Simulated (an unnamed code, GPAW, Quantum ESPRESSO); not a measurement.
# Monolayer H-TaSe2: surface electronic structure, part 8 of 9

Wanted: the bands by layer, the work function or ionisation potential, and valence spectra of monolayer H-TaSe2. The plain 1×1 cell leaves out the charge-density wave that the real sheet forms. Spin–orbit coupling is left out of the bands unless a step names it.

From the literature, measured:
- Band energy, upper non-dispersive band, below Fermi level: 0.3 eV (ARPES; MBE-grown monolayer on bilayer graphene; 10 K; Weak non-dispersive state, seen in the graphene K-point spectrum and overlapping graphene pi bands; charge density wave phase). “Controlling structure and interfacial interaction of monolayer TaSe2 on bilayer graphene”, 2024, pmc:11018566.
- Band energy, first non-dispersive CDW state, below Fermi level: 0.3 eV (ARPES; MBE monolayer on bilayer graphene; Weak non-dispersive feature seen near graphene K point, overlapping graphene pi bands; charge-density-wave phase on a substrate.). “Controlling structure and interfacial interaction of monolayer TaSe2 on bilayer graphene”, 2024, arxiv:2407.19207.

unnamed code, Quantum ESPRESSO 7.5 and GPAW 26.7.0; DFT, PBEsol, plane-wave PAW, default files, scalar-relativistic (the session's first sound run).

So far, work function, upper face (eV): step 3 (relaxing the atoms, PBEsol) 5.42; step 4 (layer-resolved bands, DOS and potential, PBEsol) 5.48; step 6 (Quantum ESPRESSO: planar potential) 5.48; step 9 (GPAW, plane waves, PBEsol, GPAW) 5.49.

### 10. GPAW with atomic orbitals

This step: DFT, PBEsol, PAW datasets of GPAW, numerical atomic orbitals (LCAO), scalar-relativistic (GPAW 26.7.0).

An atomic-orbital basis pays off in large cells; this run shows what it costs in accuracy.

The input, run.py:

```python
import json
import numpy as np
from ase import Atoms
from ase.parallel import paropen
from gpaw import GPAW, PW, FermiDirac, Mixer, MixerDif, setup_paths

setup_paths.insert(0, '.')
atoms = Atoms(['Se', 'Ta', 'Se'],
              cell=[[3.43, 0.0, 0.0], [-1.715, 2.970467, 0.0], [0.0, 0.0, 18.35544]],
              scaled_positions=[[0.333333, 0.666667, 0.590384], [0.0, -0.0, 0.5], [0.333333, 0.666667, 0.409616]],
              pbc=(True, True, True),
              magmoms=[0.0, -0.6, 0.0])
params = dict(mode='lcao',
              xc='PBEsol',
              kpts={'size': (12, 12, 1), 'gamma': True},
              occupations=FermiDirac(0.02),
              nbands=-8,
              maxiter=200,
              txt='gs.txt',
              basis='dzp',
              h=0.2,
              mixer=MixerDif(0.05, 8, 80))
atoms.calc = calc = GPAW(**params)
atoms.get_potential_energy()
ef = calc.get_fermi_level()
nk, ns = len(calc.get_ibz_k_points()), calc.get_number_of_spins()
out = dict(free=atoms.get_potential_energy(force_consistent=True), ef=ef, nel=calc.get_number_of_electrons(), cell=atoms.cell[:], frac=atoms.get_scaled_positions(wrap=False),
           eig=[[calc.get_eigenvalues(k, s) for k in range(nk)] for s in range(ns)], forces=atoms.get_forces(apply_constraint=False), moments=atoms.get_magnetic_moments())
out['v'] = calc.get_electrostatic_potential().mean(axis=(0, 1))
out['site_potential'] = calc.get_atomic_electrostatic_potentials()
dos = calc.dos(shift_fermi_level=False)
e = ef + np.arange(-30, 12, 0.05)
out['e'], out['dos'] = e - ef, dos.raw_dos(e, width=0.12)
kpts = [[0.333333, 0.333333, 0.0], [0.316667, 0.316667, 0.0], [0.3, 0.3, 0.0], [0.283333, 0.283333, 0.0], ..., [0.35, 0.3, 0.0]]  # list cut here
bands = calc.fixed_density(kpts=kpts, symmetry='off', txt='bands.txt')
out['band_e'] = [[bands.get_eigenvalues(k, s) for k in range(len(kpts))] for s in range(ns)]
bands.write('bands.gpw', mode='all')
with paropen('out.json', 'w') as f:
    json.dump(out, f, default=lambda a: a.tolist())
```

On the command line:

```sh
> gpaw-setup -f PBEsol Se > setup.log
> gpaw-setup -f PBEsol Ta > setup.log
> OMP_NUM_THREADS=1 mpirun -n 4 gpaw python run.py > run.log
```

Numbers of over 12 decimals in the logs are rounded to 6 here.

What it wrote:

```text
__  _  _
 | _ |_)|_||  |
 |__||  | ||/\| - 26.7.0

units:  Angstrom and eV
cores:  4
OpenMP: True

Versions:

Paths:

Git-hashes:

OMP_NUM_THREADS: 1

Environment variables:
  GPAW_CPUPY:          False
  GPAW_DEBUG:          False
  GPAW_MPI_BACKEND:    cgpaw
  GPAW_MPI_OPTIONS:    None
  GPAW_NO_C_EXTENSION: False
  GPAW_NO_GPU_MPI:     False
  GPAW_TRACE:          False
  GPAW_USE_GPUS:       False

Input parameters:
  mode=LCAO(),
  basis={'default': 'dzp'},
  h=0.2,
  kpts=MonkhorstPack(size=(12, 12, 1), gamma=True),
  maxiter=200,
  mixer=Pulay(name='pulay', nmaxold=8, beta=0.05, weight=80, sigma=0.015, g_ss=None),
  nbands=-8,
  occupations=Occupations(name='fermi-dirac', width=0.02, fixmagmom=False),
  xc=XC(name='PBEsol')

         Se

       Ta
         Se

Atoms  # Å, Bohr magnetons
|   | symbol |         x |        y |         z |    initial magnetic moments |
|---|--------|-----------|----------|-----------|-----------------------------|
| 0 |     Se | -0.000002 | 1.980312 | 10.836758 | ( 0.0000,  0.0000,  0.0000) |
| 1 |     Ta |  0.000000 | 0.000000 |  9.177720 | ( 0.0000,  0.0000, -0.6000) |
| 2 |     Se | -0.000002 | 1.980312 |  7.518682 | ( 0.0000,  0.0000,  0.0000) |

Unit cell  # Å
| periodic |         x |        y |         z |   lengths |     angles |
|----------|-----------|----------|-----------|-----------|------------|
|      yes |  3.430000 | 0.000000 |  0.000000 |  3.430000 |  90.000000 |
|      yes | -1.715000 | 2.970467 |  0.000000 |  3.430000 |  90.000000 |
|      yes |  0.000000 | 0.000000 | 18.355440 | 18.355440 | 120.000001 |

Number of symmetries: 2
Symmetry operations  # r_c * U_cc + t_c -> r_c
|   | kind |            matrix            |
|---|------|------------------------------|
| 0 |  E   |  1, 0, 0,  0, 1, 0,  0, 0, 1 |
| 1 |  σ   |  1, 0, 0,  0, 1, 0,  0, 0,-1 |

BZ-sampling:
  Number of BZ points: 144
  Number of IBZ points: 74

  Monkhorst-Pack size: [12, 12, 1]
  Monkhorst-Pack shift: [0.041667, 0.041667, 0.0]

K-points  # in reciprocal-cell coordinates
|     |                                coordinates |     weight |
|-----|--------------------------------------------|------------|
|   0 | ( -0.00000000,  -0.00000000,   0.00000000) | 0.00694444 |
|   1 | ( -0.00000000,   0.08333333,   0.00000000) | 0.01388889 |
|   2 | ( -0.00000000,   0.16666667,   0.00000000) | 0.01388889 |
|   3 | ( -0.00000000,   0.25000000,   0.00000000) | 0.01388889 |
|   4 | ( -0.00000000,   0.33333333,   0.00000000) | 0.01388889 |
|   5 | ( -0.00000000,   0.41666667,   0.00000000) | 0.01388889 |
|   6 | ( -0.00000000,   0.50000000,   0.00000000) | 0.00694444 |
|   7 | (  0.08333333,  -0.41666667,   0.00000000) | 0.01388889 |
|   8 | (  0.08333333,  -0.33333333,   0.00000000) | 0.01388889 |
|   9 | (  0.08333333,  -0.25000000,   0.00000000) | 0.01388889 |
| ... |                                            |            |
|  73 | (  0.50000000,   0.50000000,   0.00000000) | 0.00694444 |

basis functions: 55
Spin-components: 2 (collinear spins)
Bands:           21
Projectors:      16
Spin-degeneracy: 1
Datatype:        <class 'complex'>

  Storage: CPU
  Wave functions: 2_735_040 bytes (683_760 per core)

Parallelization:
  kpt:    4
  domain: 1
  band:   1

Density:
  Valence electrons: 25.0
  Components: 2
  Grid points: [16 16 92]
  Charge: 0.0  # |e|

Potential:
  Grid points: [16 16 92]

species:
  Se:
    name:    Selenium
    Z:       34.0
    valence: 6
    core:    28
    charge:  0.0  # [|e|]
    compensation charges:
      type: gauss
      rc: 0.27  # [Å]
      lmax: 2
    cutoffs:
      filter: 1.77  # [Å]
      core: 2.67  # [Å]
    projectors
    | kind |    occ | energy [eV] | rcut [Å] |
    |------|--------|-------------|----------|
    |   4s |  2.000 |     -17.281 |    0.847 |
    |   4p |  4.000 |      -6.511 |    1.005 |
    |    s |        |       9.930 |    0.847 |
    |    p |        |      20.700 |    1.005 |
    |    d |        |       0.000 |    0.847 |

    LCAO basis set for Se:
      Name: dzp
      File: Se.dzp.basis.gz
      Number of radial functions: 5
      Number of spherical harmonics: 13
        l=0, rc=5.7344 Bohr: 4s-sz confined orbital
        l=1, rc=7.2656 Bohr: 4p-sz confined orbital
        l=0, rc=3.1875 Bohr: 4s-dz split-valence wave
        l=1, rc=4.2188 Bohr: 4p-dz split-valence wave
        l=2, rc=7.2656 Bohr: d-type Gaussian polarization
      Number of RI-basis functions 0

  Ta:
    name:    Tantalum
    Z:       73.0
    valence: 13
    core:    60
    charge:  0.0  # [|e|]
    compensation charges:
      type: gauss
      rc: 0.42  # [Å]
      lmax: 2
    cutoffs:
      filter: 2.36  # [Å]
      core: 3.45  # [Å]
    projectors
    | kind |    occ | energy [eV] | rcut [Å] |
    |------|--------|-------------|----------|
    |   5s |  2.000 |     -72.818 |    1.365 |
    |   6s |  2.000 |      -5.457 |    1.365 |
    |   5p |  6.000 |     -39.444 |    1.349 |
    |   6p |  0.000 |      -1.369 |    1.349 |
    |   5d |  3.000 |      -3.632 |    1.307 |
    |    d |        |      23.579 |    1.307 |

    LCAO basis set for Ta:
      Name: dzp
      File: Ta.dzp.basis.gz
      Number of radial functions: 11
      Number of spherical harmonics: 29
        l=0, rc=3.4531 Bohr: 5s-sz confined orbital
        l=0, rc=9.2500 Bohr: 6s-sz confined orbital
        l=1, rc=4.1562 Bohr: 5p-sz confined orbital
        l=1, rc=13.0938 Bohr: 6p-sz confined orbital
        l=2, rc=7.7188 Bohr: 5d-sz confined orbital
        l=0, rc=2.2031 Bohr: 5s-dz split-valence wave
        l=0, rc=5.5781 Bohr: 6s-dz split-valence wave
        l=1, rc=2.6094 Bohr: 5p-dz split-valence wave
        l=1, rc=8.1250 Bohr: 6p-dz split-valence wave
        l=2, rc=4.5156 Bohr: 5d-dz split-valence wave
        l=1, rc=9.2500 Bohr: p-type Gaussian polarization
      Number of RI-basis functions 0

Reference energy: -556162.803519  # eV

eigensolver:
  <gpaw.new.lcao.eigensolver.LCAOEigensolver object at 0xd8ab4f496d0>
density mixing:
  Pulay-Mixer
  Linear mixing parameters: 0.05
  Old densities: 8
  Fourier metric: weight=80, sigma=0.015

occupation numbers:
  Fermi-Dirac:
    width: 0.0200  # eV

FastPoissonSolver using
    Stencil: 8*3+1=25 point O(h^6) finite-difference Laplacian
    FFT axes: [np.int64(0), np.int64(1), np.int64(2)]
    FST axes: []

xc functional:
  name: PBEsol with 2 nearest neighbor stencil
interpolation: tri-quintic # 5. degree polynomial

         Se

       Ta
         Se

Atoms  # Å, Bohr magnetons
|   | symbol |         x |        y |         z |    initial magnetic moments |
[...]
|   3 | ( -0.00000000,   0.25000000,   0.00000000) | 0.01388889 |
|   4 | ( -0.00000000,   0.33333333,   0.00000000) | 0.01388889 |
|   5 | ( -0.00000000,   0.41666667,   0.00000000) | 0.01388889 |
|   6 | ( -0.00000000,   0.50000000,   0.00000000) | 0.00694444 |
|   7 | (  0.08333333,  -0.41666667,   0.00000000) | 0.01388889 |
|   8 | (  0.08333333,  -0.33333333,   0.00000000) | 0.01388889 |
|   9 | (  0.08333333,  -0.25000000,   0.00000000) | 0.01388889 |
| ... |                                            |            |
|  73 | (  0.50000000,   0.50000000,   0.00000000) | 0.00694444 |

basis functions: 55
Spin-components: 2 (collinear spins)
Bands:           21
Projectors:      16
Spin-degeneracy: 1
Datatype:        <class 'complex'>

  Storage: CPU
  Wave functions: 2_735_040 bytes (683_760 per core)

Parallelization:
  kpt:    4
  domain: 1
  band:   1

Density:
  Valence electrons: 25.0
  Components: 2
  Grid points: [16 16 92]
  Charge: 0.0  # |e|

Potential:
  Grid points: [16 16 92]

species:
  Se:
    name:    Selenium
    Z:       34.0
    valence: 6
    core:    28
    charge:  0.0  # [|e|]
    compensation charges:
      type: gauss
      rc: 0.27  # [Å]
      lmax: 2
    cutoffs:
      filter: 1.77  # [Å]
      core: 2.67  # [Å]
    projectors
    | kind |    occ | energy [eV] | rcut [Å] |
    |------|--------|-------------|----------|
    |   4s |  2.000 |     -17.281 |    0.847 |
    |   4p |  4.000 |      -6.511 |    1.005 |
    |    s |        |       9.930 |    0.847 |
    |    p |        |      20.700 |    1.005 |
    |    d |        |       0.000 |    0.847 |

    LCAO basis set for Se:
      Name: dzp
      File: Se.dzp.basis.gz
      Number of radial functions: 5
      Number of spherical harmonics: 13
        l=0, rc=5.7344 Bohr: 4s-sz confined orbital
        l=1, rc=7.2656 Bohr: 4p-sz confined orbital
        l=0, rc=3.1875 Bohr: 4s-dz split-valence wave
        l=1, rc=4.2188 Bohr: 4p-dz split-valence wave
        l=2, rc=7.2656 Bohr: d-type Gaussian polarization
      Number of RI-basis functions 0

  Ta:
    name:    Tantalum
    Z:       73.0
    valence: 13
    core:    60
    charge:  0.0  # [|e|]
    compensation charges:
      type: gauss
      rc: 0.42  # [Å]
      lmax: 2
    cutoffs:
      filter: 2.36  # [Å]
      core: 3.45  # [Å]
    projectors
    | kind |    occ | energy [eV] | rcut [Å] |
    |------|--------|-------------|----------|
    |   5s |  2.000 |     -72.818 |    1.365 |
    |   6s |  2.000 |      -5.457 |    1.365 |
    |   5p |  6.000 |     -39.444 |    1.349 |
    |   6p |  0.000 |      -1.369 |    1.349 |
    |   5d |  3.000 |      -3.632 |    1.307 |
    |    d |        |      23.579 |    1.307 |

    LCAO basis set for Ta:
      Name: dzp
      File: Ta.dzp.basis.gz
      Number of radial functions: 11
      Number of spherical harmonics: 29
        l=0, rc=3.4531 Bohr: 5s-sz confined orbital
        l=0, rc=9.2500 Bohr: 6s-sz confined orbital
        l=1, rc=4.1562 Bohr: 5p-sz confined orbital
        l=1, rc=13.0938 Bohr: 6p-sz confined orbital
        l=2, rc=7.7188 Bohr: 5d-sz confined orbital
        l=0, rc=2.2031 Bohr: 5s-dz split-valence wave
        l=0, rc=5.5781 Bohr: 6s-dz split-valence wave
        l=1, rc=2.6094 Bohr: 5p-dz split-valence wave
        l=1, rc=8.1250 Bohr: 6p-dz split-valence wave
        l=2, rc=4.5156 Bohr: 5d-dz split-valence wave
        l=1, rc=9.2500 Bohr: p-type Gaussian polarization
      Number of RI-basis functions 0

Reference energy: -556162.803519  # eV

eigensolver:
  <gpaw.new.lcao.eigensolver.LCAOEigensolver object at 0xd8aab8245c0>
density mixing:
  Pulay-Mixer
  Linear mixing parameters: 0.05
  Old densities: 8
  Fourier metric: weight=80, sigma=0.015

occupation numbers:
  Fermi-Dirac:
    width: 0.0200  # eV

FastPoissonSolver using
    Stencil: 8*3+1=25 point O(h^6) finite-difference Laplacian
    FFT axes: [np.int64(0), np.int64(1), np.int64(2)]
    FST axes: []

xc functional:
  name: PBEsol with 2 nearest neighbor stencil
interpolation: tri-quintic # 5. degree polynomial

convergence criteria:
- Maximum [total energy] change in last 3 cyles: 0.0005 eV / valence electron
- Maximum integral of absolute [dens]ity change: 0.0001 electrons / valence electron
- Maximum integral of absolute [eigenst]ate change: 4e-08 eV^2 / valence electron
maximum number of iterations: 200

SCF iterations
|iter     |      energy | eigst |  dens |  magmom |
|---------|-------------|-------|-------|---------|
|iter:   1|  -20.020079 |      c|       |  -0.5946|
|iter:   2|  -20.002763 |      c| -1.22 |  -0.5784|
|iter:   3|  -19.922363 |      c| -1.24 |  -0.4076|
|iter:   4|  -19.921752 |      c| -1.59 |  -0.3345|
|iter:   5|  -19.928815c|      c| -1.78 |  -0.3005|
|iter:   6|  -19.923965c|      c| -1.83 |  -0.2194|
|iter:   7|  -19.926451c|      c| -2.13 |  -0.1712|
|iter:   8|  -19.928130c|      c| -2.21 |  -0.1150|
|iter:   9|  -19.928450c|      c| -2.38 |  -0.0999|
|iter:  10|  -19.929485c|      c| -2.51 |  -0.0229|
|iter:  11|  -19.929510c|      c| -2.97 |  -0.0121|
|iter:  12|  -19.929535c|      c| -3.16 |  +0.0005|
|iter:  13|  -19.929534c|      c| -4.15c|  -0.0038|

Converged in 13 steps
Energy contributions relative to reference atoms: (reference = -556162.803519)

Energy contributions:
  Kinetic:          33.044856
  Coulomb:         -33.223546
  Zero:              0.197009
  External:          0.000000
  Xc:              -19.946452
  Entropy:          -0.002802
  Spinorbit:         0.000000
  ----------------------------
  Free energy:     -19.930935
  Extrapolated:    -19.929534

dipole moment: (-10.195934, -8.327016, -0.000000)  # |e|*Ang

Total magnetic moment: (0.000000, 0.000000, -0.003825)

Local magnetic moments
|        x |        y |         z |
|----------|----------|-----------|
| 0.000000 | 0.000000 |  0.000400 |  # Se   0
| 0.000000 | 0.000000 | -0.003229 |  # Ta   1
| 0.000000 | 0.000000 |  0.000400 |  # Se   2

Fermi level: -1.052
Eigenvalues  # (at kpt = [-0.000, -0.000, 0.000])
| band index |      eig [eV] | occ [0-1] |      eig [eV] | occ [0-1] |
|------------|---------------|-----------|---------------|-----------|
|          0 |       -68.836 |     1.000 |       -68.838 |     1.000 |
|        ... |               |           |               |           |
|          4 |       -15.194 |     1.000 |       -15.194 |     1.000 |
|          5 |       -13.905 |     1.000 |       -13.905 |     1.000 |
|          6 |        -6.565 |     1.000 |        -6.566 |     1.000 |
|          7 |        -3.024 |     1.000 |        -3.026 |     1.000 |
|          8 |        -3.024 |     1.000 |        -3.025 |     1.000 |
|          9 |        -2.534 |     1.000 |        -2.534 |     1.000 |
|         10 |        -1.855 |     1.000 |        -1.856 |     1.000 |
|         11 |        -1.855 |     1.000 |        -1.855 |     1.000 |
|         12 |        -0.223 |     0.000 |        -0.225 |     0.000 |
|         13 |         2.419 |     0.000 |         2.418 |     0.000 |
|         14 |         2.419 |     0.000 |         2.419 |     0.000 |
|         15 |         2.482 |     0.000 |         2.480 |     0.000 |
|         16 |         2.482 |     0.000 |         2.481 |     0.000 |
|         17 |         3.879 |     0.000 |         3.878 |     0.000 |
|         18 |         6.268 |     0.000 |         6.268 |     0.000 |
|         19 |         7.576 |     0.000 |         7.576 |     0.000 |
|         20 |        10.038 |     0.000 |        10.038 |     0.000 |

No gap
No difference between direct/indirect transitions

Forces  # eV/Ang
|        x |        y |        z |
|----------|----------|----------|
| -0.00015 |  0.00009 |  0.37486 |  # Se   0
|  0.00036 | -0.00020 |  0.00000 |  # Ta   1
| -0.00015 |  0.00009 | -0.37486 |  # Se   2

```

This step gave:

```
free energy               : -19.93 eV
Fermi energy              : -1.052 eV
site moments              : 0, -0.003, 0 μB
absolute magnetization    : 0 μB
work function, upper face : 5.486 eV
work function, lower face : 5.486 eV
DOS at the Fermi level    : 2.53 states/eV/cell
```

A(k,E), total, spin up over k along the path and E. Zero: Fermi level.

Values in eV⁻¹, 12 rows by 16 columns, each cell a mean:
```
0.9 1.7 1.9 1.8 1.8 3.3 3.7 3.6 2.5 1.7 1.9 1.8 1.9 1.7 0.9 0.8
0.9 0.9 1.0 1.1 1.2 0.5 0.2 0.3 0.9 1.3 0.8 0.3 0.2 0.3 0.9 0.9
0.1 0.1 0.1 0.1 0.1 0.1 0.1 0.1 0.1 0.1 0.1 0.0 0.0 0.0 0.1 0.1
0.9 0.8 0.3 0.2 0.9 1.0 0.9 1.0 1.0 0.4 0.1 0.1 0.1 0.3 0.9 0.9
0.1 0.2 0.8 1.3 1.0 1.0 1.5 1.2 0.7 0.8 1.1 1.3 1.5 0.8 0.1 0.1
0.9 1.0 1.0 1.4 1.6 2.0 1.7 1.9 2.3 2.5 1.9 1.6 1.4 1.6 1.0 0.9
0.9 1.1 1.6 1.3 1.6 1.8 1.7 1.8 1.5 0.8 1.0 1.0 1.0 1.2 1.5 0.9
1.8 1.8 1.2 1.1 0.9 0.2 0.1 0.1 0.6 1.1 1.0 0.9 1.0 1.0 1.4 1.8
1.9 1.2 1.7 1.7 0.4 0.1 0.0 0.0 0.1 1.2 1.4 1.1 1.1 1.0 1.1 1.8
0.4 0.8 0.4 0.1 0.7 0.9 0.9 0.9 0.9 0.3 0.6 0.9 0.9 0.9 1.0 0.5
0.0 0.0 0.0 0.0 0.0 0.0 0.1 0.1 0.0 0.0 0.0 0.1 0.2 0.1 0.0 0.0
0.0 0.0 0.0 0.0 0.0 0.0 0.0 0.0 0.0 0.0 0.0 0.0 0.0 0.0 0.0 0.0
```
Columns: k along the path (Å⁻¹) from 0 to 2.89; rows upwards: E (eV) from -7.7 to 3.98.

(Continued in part 9 of 9.)

[Logs are printed without paths, hosts, clocks, repeated set-up lines and the standing remarks that a program may print on its own settings, such as how far it seeks lower states.]

[Hosts, paths, dates, database ids (printed as entryN), source tags and the programs' standing remarks are cut or masked in the printed files.]

[Maps of the electrostatic potential energy from the unnamed code leave out the sawtooth potential of an applied field or a dipole correction, so their vacuum need not be flat; work functions include it.]
